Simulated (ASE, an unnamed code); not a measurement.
**What do other settings change for VOF3 (P2_1/c) (120 atoms)?**

The cell holds 120 atoms: 24 V, 24 O and 72 F. Cell: a = 11.138 Å, b = 15.021 Å, c = 9.341 Å, α = 90.0°, β = 91.3°, γ = 90.0°. It derives from VOF3 (P2_1/c), repeated 2×3×1. VOF3, space group P2_1/c, structure from the Crystallography Open Database, 2 x 3 x 1 conventional cells; every coordinate displaced by a Gaussian of 0.02 Å.

Geometry: as built.

Reference run: Kohn-Sham DFT, PBE, PAW (set soft_2), plane waves (unnamed code), cutoff 420 eV, Γ point, fermi-dirac smearing of 0.025 eV.

```
r.m.s. force component                           : 0.7813 eV/Å
pressure                                         : 6.206 GPa
gap (highest filled to lowest empty level) : 3.021 eV
SCF cycles                                       : 16
time                                             : 28 s on 8 threads of Intel Xeon Platinum 8259CL at 2.50GHz (Skylake/Cascade Lake), shared host
```

Q: Estimate how much each variant changes the results, and its time and memory.
- cutoff 250 eV
- cutoff 600 eV
- functional RPBE
- own harder PAW set (1050 eV)
- support functions low
- support functions medium
- scf.algorithm = "density_mixing"

Each row is set against the plane-wave reference (Kohn-Sham DFT, PBE, PAW (set soft_2), plane waves; r.m.s. force component 0.781 eV/Å). Energies are set beside the reference only for runs with its functional, potentials and electron count. The program adds a Pulay correction for the finite basis to its stress, so pressure follows the cutoff otherwise than in a code without one. Times are for 8 threads of Intel Xeon Platinum 8259CL at 2.50GHz (Skylake/Cascade Lake), shared host. The reference's time includes ELF and grids, which some other runs skip.

```csv
run,"Δ force, r.m.s. (meV/Å)",share of r.m.s. force (%),Δ energy (meV/atom),Δ pressure (GPa),Δ gap (eV),cycles,time,host memory (GiB)
reference,-,-,-,-,-,16,28 s,2.7
cutoff 250 eV,470,60.2,2366,0.174,-0.0025,18,18 s,1.6
cutoff 600 eV,3.52,0.450,-5.26,-0.0191,7.0e-4,16,33 s,4.2
functional RPBE,107,13.7,-,3.74,0.026,16,22 s,2.7
own harder PAW set (1050 eV),6.42,0.822,-,0.0226,3.0e-4,23,1.7 min,9.3
support functions low,4.99,0.639,-7.30,-0.0291,0.0023,12,2.2 min,5.0
support functions medium,5.08,0.650,-7.30,-0.0309,8.0e-4,15,2.8 min,5.1
scf.algorithm = "density_mixing",0,0,0,0,0,16,22 s,2.7
```

Scf.algorithm = "density_mixing" had no effect here: forces stay within 0.002 meV/Å and the energy within 0.002 meV/atom. Among the changes of functional, dispersion, potentials or spin set against this reference, functional RPBE moves the forces most, by 107 meV/Å r.m.s. (14 %). Among numerical settings that move the forces the force difference runs from 3.5 meV/Å (cutoff 600 eV) to 470 meV/Å (cutoff 250 eV). At 120 atoms the fastest of the runs at a preset level, support functions low, takes roughly 4.8 times the time of plane waves (whose run also made extra analyses, so the like-for-like ratio is larger), in 12 SCF cycles against 16. Differences between support functions and plane waves include what basis error the plane-wave run still has. 

[Logs are printed without paths, hosts, clocks, repeated set-up lines and the standing remarks that a program may print on its own settings, such as how far it seeks lower states.]

[Hosts, paths, dates, database ids (printed as entryN), source tags and the programs' standing remarks are cut or masked in the printed files.]
